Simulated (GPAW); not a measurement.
Two runs on CdTe (F-43m).

The database entry behind the starting cell differs from later determinations by our own check (an axis about 1.1 % short against later determinations), so it need not match the best structure at ambient conditions.

```cif
data_structure
_symmetry_space_group_name_H-M 'P 1'
_symmetry_Int_Tables_number 1
_cell_length_a 4.5326
_cell_length_b 4.5326
_cell_length_c 4.5326
_cell_angle_alpha 60.000
_cell_angle_beta 60.000
_cell_angle_gamma 60.000
_cell_volume 65.84
loop_
_atom_site_label
_atom_site_type_symbol
_atom_site_fract_x
_atom_site_fract_y
_atom_site_fract_z
_atom_site_occupancy
Cd1 Cd 0.00000 0.00000 0.00000 1
Te2 Te 0.25000 0.25000 0.25000 1
```

The cell and positions come from the Crystallography Open Database and are kept as given unless a step says otherwise. Spin-orbit coupling is left out unless a run names it.

The first (GPAW, G0W0 on LDA, PAW, 4×4×4 mesh, 361 bands, screening to 180 eV, Godby-Needs plasmon pole) moved the gap on the mesh from 0.61 eV to 1.54 eV.

Question: What gap does the second give (GPAW, one-shot HSE06 on LDA, PAW, 4×4×4 mesh, static)?

1.59 eV, that is +0.05 eV from the first. A hybrid holds a fixed share of exchange, and no screening is computed.

The 4×4×4 mesh is coarse for this cell, which bears on the long-range parts of exchange and screening.

Measured cost of this study's runs, whether or not they are used above (GPAW, CdTe, 2 atoms, cutoff 450 eV), all on 8 MPI ranks of Arm Neoverse V2, shared host:

| run | level | k-mesh | bands | screening cutoff | frequencies | wall time |
| --- | --- | --- | --- | --- | --- | --- |
| SCF | LDA | 6×6×6 | – | – | – | 3 s |
| states at fixed density | LDA | 4×4×4 | 786 | – | – | 6.2 s |
| G0W0 | LDA | 4×4×4 | 361 | 180 eV | plasmon pole | 1.8 min |
| hybrid levels | HSE06 on LDA | 4×4×4 | – | – | – | 2.4 s |

Each time is that of one step. Some steps read the files of earlier runs, which need not all be listed here.

[Paths, hosts, dates, memory and timing lines, banners, echoed tables and standing remarks are left out of the program output.]

[Logs are printed without paths, hosts, clocks, repeated set-up lines and the standing remarks that a program may print on its own settings, such as how far it seeks lower states.]

[Runs of the session that timed out or met a known fault of the program may be left out.]

[Hosts, paths, dates, database ids (printed as entryN), source tags and the programs' standing remarks are cut or masked in the printed files.]
